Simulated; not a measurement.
# Angle-resolved view of the (100) face of fcc Pt (6-atom slab), part 2 of 3

How far below the vacuum do the levels of the (100) face of fcc Pt (6-atom slab) lie, and where along the normal do they sit? Spin–orbit coupling is left out of the bands unless a step names it.

DFT, PBEsol, plane-wave PAW, scalar-relativistic; PAW set soft_1.

So far, work function, upper face (eV): step 2 (relaxation) 5.80.

**3. Layer-resolved bands, DOS and potential (continued)**

A(k,E), top over k along the path and E. Zero: Fermi level.

Ten even steps from '_' (0.09 eV⁻¹) to '@' (2.67 eV⁻¹), each cell a mean:
```
____..________....__..__--++......____..________..________--
::..__....____....______::----..__..........____....______::
++--..........::....__..--::--::................::....__::--
**++--::::::--====----------..----::::::--::::--++==--------
####++------**%%%%++**##**++==++====++++++====**%%##++**##**
**@@**====++##****++==******++==++++++==++==++##++**++==****
--**@@==--**++++++++**======++++++##++++++++**++++++++**====
----%%%%****####****++==----====**@@++==++++**####****++==--
++--++@@##++####%%##--==....::==%%%%##====++**%%##%%##----..
..::..######**++==****++==++==++++::++**++++**++++==****==++
__..::--##++--======##++++++++**::..::++##%%++--======##++++
....::..++##++++++++@@@@######==::----::==####++++++**@@@@##
::::::--++**##==++%%%%%%@@%%**++==--==++++++####==**%%%%%%@@
__..--**------====--==++%%%%##++==--::--++++----====--==++%%
..::==++==::::::::::--------++++++======++==--::::::--------
==++++++%%--......::::......::++++==++++++==--......::::....
++==++****++::....::........::==++++========--::....::......
++++**==::++--::::----------::--******++----++--..::--------
++++==::..::++==++++--::....::----======--..::++==++++--....
==--::......::==--....::------::........::....::==--....::--
::..____..............::::::::__________................::::
____________................______________..__......__......
```
Columns: k along the path (Å⁻¹) from 0 to 6.40 (not evenly spaced); rows upwards: E (eV) from -7.7 to 1.92.

A(k,E), middle over k along the path and E. Zero: Fermi level.

Ten even steps from '_' (0.11 eV⁻¹) to '@' (3.71 eV⁻¹), each cell a mean:
```
________________________..--______________________________::
________________________......____________________________..
....__________________..::::::__________________________..::
**--........::::::::....::::........::........::::::::....::
****::......::----::------::--==::::++++--::::::--::::--==--
--++==......::----::..--::::----====--::==::::------::::--::
..::==::::::--==------------::..----....::::::--==----------
----==--::==++++======::----....::--......--==++++====--::--
----==++----====++++::::........--==::..::--======**++::::..
__....++**++====----::::------::==::--::------====--::::::--
____....++==--==--::::----------....::----------==--::::----
..__....::==------======::::==--..::--::::--==------======::
::::::::::==**==++##@@%%++++====--::==++====++**==++##@@%%++
____..--::--::------++**@@@@**++--::..--**++--::------++**@@
....::====--::....::--==++++**==--::::----====::....----==++
::::--==**--........::::....::--::::::::--==::........::::..
....--++++::..................------::::==--::..............
::::++++----..................::++++==--::::::..............
==++++::..--::..::::....____..--==++##**::..::::..::::..____
++++--..__..------::......::::==::::::::--..::--::--::......
--::__..____..::::....::------..________......::::::....::--
____________......____::::..______________..__......__..::::
```
Columns: k along the path (Å⁻¹) from 0 to 6.40 (not evenly spaced); rows upwards: E (eV) from -7.7 to 1.92.

Peaks of A(k,E) at the labelled points: for each region the eleven nearest the zero at most, each over 6 % of that point's highest, and the highest may be left out; weight and spread sum the levels within three half widths or 0.3 eV, so near peaks share levels. Peaks of the spectral function, the first 40 of 160 rows:

| point | weight on | E (eV) | A (1/eV) | weight near the peak | rms spread of levels (eV) |
| --- | --- | --- | --- | --- | --- |
| (½,0) | total | -6.42 | 6.045 | 8 | 0.389 |
| (½,0) | total | -5.9 | 4.63 | 6 | 0.413 |
| (½,0) | total | -5.32 | 4.263 | 6 | 0.448 |
| (½,0) | total | -4.8 | 3.931 | 4 | 0.266 |
| (½,0) | total | -3.38 | 3.49 | 2 | 0 |
| (½,0) | total | -1.64 | 5.711 | 4 | 0.089 |
| (½,0) | total | -0.64 | 4.56 | 6 | 0.249 |
| (½,0) | total | -0.12 | 7.665 | 10 | 0.413 |
| (½,0) | total | 0.44 | 7.632 | 10 | 0.425 |
| (½,0) | total | 1 | 4.254 | 6 | 0.267 |
| (½,0) | top | -6.34 | 1.844 | 1.948 | 0.265 |
| (½,0) | top | -5.88 | 1.77 | 2.362 | 0.41 |
| (½,0) | top | -5.32 | 1.696 | 2.31 | 0.438 |
| (½,0) | top | -4.8 | 1.34 | 1.495 | 0.264 |
| (½,0) | top | -3.38 | 1.109 | 0.631 | 0 |
| (½,0) | top | -1.7 | 1.879 | 1.283 | 0.087 |
| (½,0) | top | -0.64 | 1.875 | 2.182 | 0.26 |
| (½,0) | top | -0.12 | 2.467 | 3.182 | 0.424 |
| (½,0) | top | 0.44 | 2.074 | 3.274 | 0.471 |
| (½,0) | top | 1 | 1.883 | 2 | 0.285 |
| (½,0) | middle | -6.94 | 2.241 | 2.283 | 0.219 |
| (½,0) | middle | -6.5 | 2.712 | 2.851 | 0.257 |
| (½,0) | middle | -5.32 | 0.871 | 1.379 | 0.46 |
| (½,0) | middle | -4.8 | 1.251 | 1.01 | 0.251 |
| (½,0) | middle | -3.38 | 1.269 | 0.737 | 0 |
| (½,0) | middle | -1.58 | 2.131 | 1.431 | 0.08 |
| (½,0) | middle | -0.12 | 2.731 | 3.634 | 0.334 |
| (½,0) | middle | 0.44 | 3.483 | 3.451 | 0.283 |
| Γ | total | -4.76 | 2.282 | 1 | 0 |
| Γ | total | -3.76 | 5.582 | 6 | 0.336 |
| Γ | total | -3.18 | 4.545 | 5 | 0.408 |
| Γ | total | -2.56 | 5.101 | 4 | 0.16 |
| Γ | total | -2.3 | 5.327 | 5 | 0.271 |
| Γ | total | -1.62 | 5.942 | 7 | 0.265 |
| Γ | total | -1.2 | 7.332 | 7 | 0.255 |
| Γ | total | -0.16 | 6.052 | 7 | 0.27 |
| Γ | total | 0.06 | 6.006 | 7 | 0.27 |
| Γ | total | 0.98 | 2.364 | 1 | 0 |
| Γ | total | 1.96 | 1.863 | 1 | 0 |
| Γ | top | -5.54 | 0.729 | 0.319 | 0 |

The DOS has structure finer than the step of the table below, so its rows give means over 0.5 eV, whole bins alone (the curve runs from -11.9 to 3.92 eV). Peaks (eV: height): total -4.67: 9.13, -3.48: 13.2, -2.17: 9.65, -0.07: 11.9; Pt 5d -3.48: 12.3, -2.17: 9.07, -0.97: 8.94, -0.07: 11.3; Pt 6s -7.08: 1.41, 1.12: 0.854, 2.92: 0.880, 3.73: 0.774; Pt 6p* -3.48: 0.299, -2.67: 0.245, 2.73: 0.868, 3.62: 0.842.

* holds the states left over by the projection beside any projected weight of its own. DOS against E, zero at the Fermi level; means over each step; values in states/eV/cell:

| E (eV) | total | Pt 5d | Pt 6s | Pt 6p* |
| --- | --- | --- | --- | --- |
| -11.0 | 0 | 0 | 0 | 0 |
| -10.5 | 0.00150 | 0 | 0.00149 | 7.6e-6 |
| -10.0 | 0.145 | 4.5e-4 | 0.144 | 9.3e-4 |
| -9.5 | 0.263 | 0.00290 | 0.258 | 0.00263 |
| -9.0 | 0.462 | 0.0133 | 0.443 | 0.00657 |
| -8.5 | 0.593 | 0.0361 | 0.547 | 0.00986 |
| -8.0 | 0.762 | 0.101 | 0.647 | 0.0136 |
| -7.5 | 1.61 | 0.542 | 1.04 | 0.0244 |
| -7.0 | 3.44 | 2.07 | 1.34 | 0.0361 |
| -6.5 | 6.09 | 4.71 | 1.33 | 0.0530 |
| -6.0 | 7.48 | 6.39 | 1.02 | 0.0724 |
| -5.5 | 7.00 | 6.23 | 0.677 | 0.0937 |
| -5.0 | 6.55 | 6.18 | 0.241 | 0.123 |
| -4.5 | 7.87 | 7.41 | 0.327 | 0.140 |
| -4.0 | 8.23 | 7.66 | 0.400 | 0.167 |
| -3.5 | 11.9 | 11.2 | 0.517 | 0.263 |
| -3.0 | 7.61 | 7.13 | 0.318 | 0.161 |
| -2.5 | 8.71 | 8.13 | 0.364 | 0.211 |
| -2.0 | 8.91 | 8.39 | 0.372 | 0.151 |
| -1.5 | 8.60 | 8.10 | 0.346 | 0.151 |
| -1.0 | 9.13 | 8.56 | 0.387 | 0.179 |
| -0.5 | 8.79 | 8.24 | 0.419 | 0.129 |
| 0.0 | 10.5 | 9.93 | 0.465 | 0.106 |
| 0.5 | 3.96 | 3.32 | 0.510 | 0.130 |
| 1.0 | 2.10 | 1.15 | 0.686 | 0.257 |
| 1.5 | 1.59 | 0.635 | 0.655 | 0.298 |
| 2.0 | 1.72 | 0.594 | 0.724 | 0.401 |
| 2.5 | 1.78 | 0.473 | 0.732 | 0.574 |
| 3.0 | 1.79 | 0.386 | 0.718 | 0.689 |
| 3.5 | 1.58 | 0.274 | 0.634 | 0.669 |

This run's widths, added to any smearing of the DOS itself: Gaussian 0.3 eV, Lorentzian 0.1 eV. Table of intensity by binding energy, zero at the Fermi level; values in % of the maximum within 13 eV:

| binding energy (eV) | 21.2 eV | 60 eV | 1486.7 eV | 5414.7 eV | 9251.7 eV |
| --- | --- | --- | --- | --- | --- |
| -1 | 1.26 | 1.26 | 1.20 | 1.18 | 1.18 |
| 0 | 50.7 | 48.1 | 49.4 | 48.8 | 48.6 |
| 1 | 91.2 | 99.2 | 82.0 | 78.9 | 78.4 |
| 2 | 86.3 | 91.8 | 79.5 | 77.2 | 76.8 |
| 3 | 74.3 | 76.5 | 69.0 | 67.2 | 66.9 |
| 4 | 67.1 | 56.9 | 69.7 | 70.5 | 70.7 |
| 5 | 56.5 | 49.6 | 57.0 | 57.0 | 56.9 |
| 6 | 51.9 | 38.3 | 56.6 | 58.8 | 60.9 |
| 7 | 15.8 | 9.06 | 20.1 | 23.1 | 26.5 |
| 8 | 1.68 | 1.17 | 2.52 | 3.66 | 5.39 |
| 9 | 0.574 | 0.407 | 1.07 | 1.83 | 3.02 |
| 10 | 0.260 | 0.202 | 0.427 | 0.689 | 1.09 |
| 11 | 0.160 | 0.138 | 0.170 | 0.181 | 0.199 |

Maxima picked by a test of local sharpness, so broad peaks and shoulders can be missing; peaks within 0.45 eV of a curve's cut are left out. Valence peaks, by row:

| photon energy (eV) | binding energy (eV) | height (% of the maximum within 13 eV) | main shell | its share (%) |
| --- | --- | --- | --- | --- |
| 21.2 | 5.75 | 59.88 | Pt 5d | 99.31 |
| 21.2 | 4.7 | 69.88 | Pt 5d | 99.58 |
| 21.2 | 3.45 | 100 | Pt 5d | 99.52 |
| 21.2 | 2.25 | 89.44 | Pt 5d | 99.59 |
| 21.2 | 1.1 | 91.72 | Pt 5d | 99.6 |
| 21.2 | 0.3 | 86.05 | Pt 5d | 99.68 |
| 60 | 5.7 | 46.55 | Pt 5d | 99.78 |
| 60 | 4.7 | 62.07 | Pt 5d | 99.93 |
| 60 | 3.4 | 91.78 | Pt 5d | 99.93 |
| 60 | 2.35 | 96.47 | Pt 5d | 99.94 |
| 60 | 1.1 | 100 | Pt 5d | 99.94 |
| 60 | 0.3 | 84.21 | Pt 5d | 99.94 |
| 1487 | 5.75 | 63.63 | Pt 5d | 97.83 |
| 1487 | 4.65 | 70.42 | Pt 5d | 99.31 |
| 1487 | 3.5 | 100 | Pt 5d | 99.21 |
| 1487 | 2.2 | 82.18 | Pt 5d | 99.24 |
| 1487 | 1.1 | 82.58 | Pt 5d | 99.25 |
| 1487 | 0.25 | 82.68 | Pt 5d | 99.31 |
| 5415 | 5.75 | 65.26 | Pt 5d | 95.51 |
| 5415 | 4.65 | 70.41 | Pt 5d | 98.49 |
| 5415 | 3.5 | 100 | Pt 5d | 98.23 |
| 5415 | 2.2 | 79.73 | Pt 5d | 98.33 |
| 5415 | 1.1 | 79.47 | Pt 5d | 98.35 |
| 5415 | 0.25 | 81.31 | Pt 5d | 98.52 |
| 9252 | 5.75 | 66.92 | Pt 5d | 91.88 |
| 9252 | 4.65 | 70.26 | Pt 5d | 97.21 |
| 9252 | 3.5 | 100 | Pt 5d | 96.74 |
| 9252 | 2.2 | 79.27 | Pt 5d | 96.91 |
| 9252 | 1.15 | 78.87 | Pt 5d | 96.94 |
| 9252 | 0.25 | 80.9 | Pt 5d | 97.26 |

The planar mean, electrostatic potential oscillates, so the rows of the table below give means over windows of 1.94 Å about each position, cut where the curve ends. Its maxima inside the range that stand out by 2 % of the span (Å: eV): 9.0: -3.53, 10.9: -3.30, 12.9: -2.90, 14.9: -3.30, 16.8: -3.53. Its minima: 8.0: -19.3, 10.0: -19.7, 11.9: -19.8, 13.9: -19.8, 15.8: -19.7, 17.8: -19.3.

From the Fermi level. Table of planar mean, electrostatic potential by z; means over each step:

z (Å), planar mean, electrostatic potential (eV) and a bar from the least value:
```
     0.97        5.8 ##############################
     2.91        5.8 ##############################
     4.85        5.8 ##############################
     6.79        0.6 ######################
     8.73      -12.3 
    10.67      -12.2 #
    12.61      -12.0 #
    14.55      -12.2 
    16.49      -12.5 
    18.43       -6.5 ##########
    20.37        5.7 ##############################
    22.31        5.8 ##############################
    24.25        5.8 ##############################
```

Shapes are the site's partial DOS without matrix elements, which overweights lines from ligand s bands. The intensity, Pt L-beta5 by emission energy less the core level's binding energy, zero at the Fermi level; read off at these points:

| emission energy less the core level's binding energy (eV) | intensity, Pt L-beta5 (% of the unpolarised maximum) |
| --- | --- |
| -11.750 | 14.2 |
| -11.500 | 15.1 |
| -11.250 | 16.1 |
| -11.000 | 17.2 |
| -10.750 | 18.4 |
| -10.500 | 19.7 |
| -10.250 | 21.1 |
| -10.000 | 22.7 |
| -9.750 | 24.5 |
| -9.500 | 26.4 |
| -9.250 | 28.5 |
| -9.000 | 30.9 |
| -8.750 | 33.4 |
| -8.500 | 36.2 |
| -8.250 | 39.3 |
| -8.000 | 42.5 |
| -7.750 | 46.1 |
| -7.500 | 49.8 |
| -7.250 | 53.6 |
| -7.000 | 57.6 |
| -6.750 | 61.7 |
| -6.500 | 65.8 |
| -6.250 | 69.8 |
| -6.000 | 73.7 |
| -5.750 | 77.5 |
| -5.500 | 81.1 |
| -5.250 | 84.5 |
| -5.000 | 87.6 |
| -4.750 | 90.4 |
| -4.500 | 92.9 |
| -4.250 | 95.0 |
| -4.000 | 96.8 |
| -3.750 | 98.2 |
| -3.500 | 99.2 |
| -3.250 | 99.8 |
| -3.075 | 100.0 |
| -3.000 | 100.0 |
| -2.750 | 99.7 |
| -2.500 | 99.0 |
| -2.250 | 97.9 |
| -2.000 | 96.3 |
| -1.750 | 94.3 |
| -1.500 | 91.8 |
| -1.250 | 88.9 |
| -1.000 | 85.6 |
| -0.750 | 82.0 |
| -0.500 | 78.0 |
| -0.250 | 73.7 |
| 0.000 | 69.3 |
| 0.250 | 64.7 |
| 0.500 | 60.2 |
| 0.750 | 55.7 |
| 1.000 | 51.5 |
| 1.250 | 47.4 |

Recipe: projected DOS times atomic cross section and asymmetry factor (linear light, 0° from the polarisation), occupied states only, Fermi edge at 300 K, a Lorentzian width of 0.1 eV growing by 0 eV per eV of binding energy, and a resolution of 0.3 eV. Each atom is damped by exp[−depth/(λ cos θ)], θ = 75° from the normal, λ from the universal curve. Curves are cut 10 eV under the photon energy, above any shell that the free atom's threshold puts out of reach, or at the lower edge of the window: 11.2 eV at 21.2 eV, 11.9 eV at 60 eV, 11.9 eV at 1486.7 eV, 11.9 eV at 5414.7 eV and 11.9 eV at 9251.7 eV. A star in tables and legends marks shells that hold the states left over by the projection (1.4 % of the filled ones), a stand-in for orbitals that the files don't project on. Matrix elements of the solid and inelastic losses aren't modelled, nor non-dipole terms, which matter above 3 keV.

How the area divides among the shells (%):

| shell | 21.2 eV | 60 eV | 1486.7 eV | 5414.7 eV | 9251.7 eV |
| --- | --- | --- | --- | --- | --- |
| Pt 6s | 0.3 | 0.1 | 1.6 | 3.5 | 6.4 |
| Pt 5d | 99.4 | 99.9 | 98.4 | 96.4 | 93.3 |

Regions along c: top from 14.9 to 21.7 Å, middle from 11.0 to 14.9 Å.

States with weight above 0.08 nearest the zero at (½,0) of the zone, within the window kept, -7.9 to 2.0 eV (levels that the program groups as degenerate share a row):

| E (eV) | weight, total | weight, top | weight, middle |
| --- | --- | --- | --- |
| -4.79 | 2.00 | 0.66 | 0.67 |
| -3.38 | 2.00 | 0.63 | 0.74 |
| -1.74 | 2.00 | 0.80 | 0.41 |
| -1.56 | 2.00 | 0.49 | 1.03 |
| -0.65 | 2.00 | 0.91 | 0.18 |
| -0.14 | 2.00 | 0.66 | 0.69 |
| -0.10 | 2.00 | 0.62 | 0.77 |
| 0.45 | 2.00 | 0.98 | 0.04 |
| 0.45 | 2.00 | 0.02 | 1.96 |
| 1.01 | 2.00 | 1.00 | 0.00 |

States with weight above 0.08 nearest the zero at Γ of the zone, within the window kept, -7.9 to 2.0 eV (levels that the program groups as degenerate share a row):

| E (eV) | weight, total | weight, top | weight, middle |
| --- | --- | --- | --- |
| -1.33 | 1.00 | 0.41 | 0.18 |
| -1.20 | 2.00 | 0.56 | 0.87 |
| -1.10 | 1.00 | 0.35 | 0.30 |
| -0.88 | 1.00 | 0.32 | 0.36 |
| -0.40 | 1.00 | 0.18 | 0.65 |
| -0.18 | 2.00 | 0.92 | 0.16 |
| 0.05 | 1.00 | 0.48 | 0.03 |
| 0.12 | 1.00 | 0.41 | 0.18 |
| 0.36 | 2.00 | 0.62 | 0.75 |
| 1.00 | 1.00 | 0.45 | 0.10 |

States with weight above 0.08 nearest the zero at (0,½) of the zone, within the window kept, -7.9 to 2.0 eV (levels that the program groups as degenerate share a row):

| E (eV) | weight, total | weight, top | weight, middle |
| --- | --- | --- | --- |
| -3.29 | 2.00 | 0.82 | 0.36 |
| -2.46 | 2.00 | 0.69 | 0.62 |
| -2.38 | 2.00 | 0.72 | 0.57 |
| -1.21 | 2.00 | 0.49 | 1.02 |
| -0.69 | 2.00 | 0.71 | 0.58 |
| -0.37 | 2.00 | 0.89 | 0.21 |
| 0.03 | 2.00 | 0.68 | 0.63 |
| 0.66 | 2.00 | 0.63 | 0.74 |
| 1.62 | 2.00 | 0.82 | 0.36 |
| 1.83 | 2.00 | 0.58 | 0.83 |

States with weight above 0.08 nearest the zero at (½,½) of the zone, within the window kept, -7.9 to 2.0 eV (levels that the program groups as degenerate share a row):

| E (eV) | weight, total | weight, top | weight, middle |
| --- | --- | --- | --- |
| -3.29 | 2.00 | 0.82 | 0.36 |
| -2.46 | 2.00 | 0.69 | 0.62 |
| -2.38 | 2.00 | 0.72 | 0.57 |
| -1.21 | 2.00 | 0.49 | 1.02 |
| -0.69 | 2.00 | 0.71 | 0.58 |
| -0.37 | 2.00 | 0.89 | 0.21 |
| 0.03 | 2.00 | 0.68 | 0.63 |
| 0.66 | 2.00 | 0.63 | 0.74 |
| 1.62 | 2.00 | 0.82 | 0.36 |
| 1.83 | 2.00 | 0.58 | 0.83 |

The largest force component on a free atom is 0.024 eV/Å, so the atoms are at rest for these settings too. At the Fermi level the DOS is 11.40 states/eV a cell, and on the broadened curves Pt 5d holds 95 % of the total there.

Run time: 5.7 s on 8 threads of AMD EPYC 9R14 (Zen 4), shared host (SCF, states at listed k-points and DOS, PBEsol, Pt, 6 atoms, k-mesh 18×18×1, cutoff 420 eV).

[end of part 2 of 3]

[Logs are printed without paths, hosts, clocks, repeated set-up lines and the standing remarks that a program may print on its own settings, such as how far it seeks lower states.]

[Hosts, paths, dates, database ids (printed as entryN), source tags and the programs' standing remarks are cut or masked in the printed files.]

[Maps of the electrostatic potential energy from the program leave out the sawtooth potential of an applied field or a dipole correction, so their vacuum need not be flat; work functions include it.]
